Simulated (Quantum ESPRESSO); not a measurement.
## Calcium: heat capacity C_V against temperature, fitted and tested on a withheld row

System: Calcium, 1 Ca in the cell, space group Fm-3m. Cell as run: a = 3.774, b = 3.774, c = 3.774 Å, angles 60.0, 60.0, 60.0°, 1 atoms. From the study “Calcium (Fm-3m): phonons and their coupling to the electrons”.

Method: DFT LDA, scalar-relativistic, plane waves, PseudoDojo norm-conserving pseudopotentials (Quantum ESPRESSO 7.5). Settings shared by all rows: cutoff 72 Ry, 12×12×12 k-mesh, Marzari-Vanderbilt occupations, smearing width 0.02 Ry, 4×4×4 q-mesh, acoustic sum rule “crystal”, DOS mesh 15×15×15. These are harmonic frequencies at zero temperature: anharmonic shifts and linewidths and thermal expansion are left out.

Harmonic thermodynamic functions per atom, summed over the density of states scaled to three modes an atom; melting is ignored.

The table, with one value held back:

```csv
temperature (K),heat capacity C_V (J/mol-atom/K)
0,0.00
50,10.79
100,19.52
200,23.39
300,24.24
400,24.54
500,?
600,24.76
700,24.81
800,24.84
900,24.86
1000,24.88
```

**Question.** Choose a law, fit it, and give the withheld heat capacity C_V (temperature = 500 K).

**Law.** At high temperature the harmonic heat capacity approaches 3R as C_V = 3R (1 − Θ²/20T² + b/T⁴), a parabola in 1/T², with Θ the second-moment Debye temperature. Only rows above 0.85 × 3R are used. In symbols, C_V = c0 + c1 w + c2 w², w = 10⁴/T², with heat capacity C_V in J/mol-atom/K.

**Fit.** Least squares on 8 rows gives c0 = 24.9403, c1 = -6.4237 and c2 = 0.894.

```csv
temperature (K),w,computed,fit,computed − fit
200,0.25,23.39,23.390,0.000
300,0.11111,24.24,24.238,0.002
400,0.0625,24.54,24.542,-0.002
600,0.027778,24.76,24.763,-0.003
700,0.020408,24.81,24.810,0.000
800,0.015625,24.84,24.840,0.000
900,0.012346,24.86,24.861,-0.001
1000,0.01,24.88,24.876,0.004
```

The intercept, 24.94, stands against 3R = 24.94 J/(mol K). From the linear term, Θ = √(−20 × 10⁴ c1 / c0) = 227 K.

**Prediction.** At temperature = 500 K, w = 0.04, so the law predicts 24.685 J/mol-atom/K. The computed value is 24.68 J/mol-atom/K, within one unit of its last digit of the prediction. The row lies between fitted rows, so this is an interpolation. The miss is of the size of the rounding of the printed values.

Measured cost of this study's runs, whether or not they are used above (LDA, Ca, 1 atom, k-mesh 12×12×12, cutoff 72 Ry, q-mesh 4×4×4), on shared hosts:

| program | run | hardware | wall time |
| --- | --- | --- | --- |
| Quantum ESPRESSO's ph.x | phonons by linear response | 4 MPI ranks of AMD EPYC 7R43 (Zen 3) | 28 min |
| Quantum ESPRESSO's matdyn.x | phonon density of states, Eliashberg function | 1 thread of AMD EPYC 7R43 (Zen 3) | 16 s |

Each time is that of one step. Some steps read the files of earlier runs, which need not all be listed here.

[Host names and launcher messages were left out of these logs when they were recorded.]

[Logs are printed without paths, hosts, clocks, repeated set-up lines and the standing remarks that a program may print on its own settings, such as how far it seeks lower states.]

[Hosts, paths, dates, database ids (printed as entryN), source tags and the programs' standing remarks are cut or masked in the printed files.]
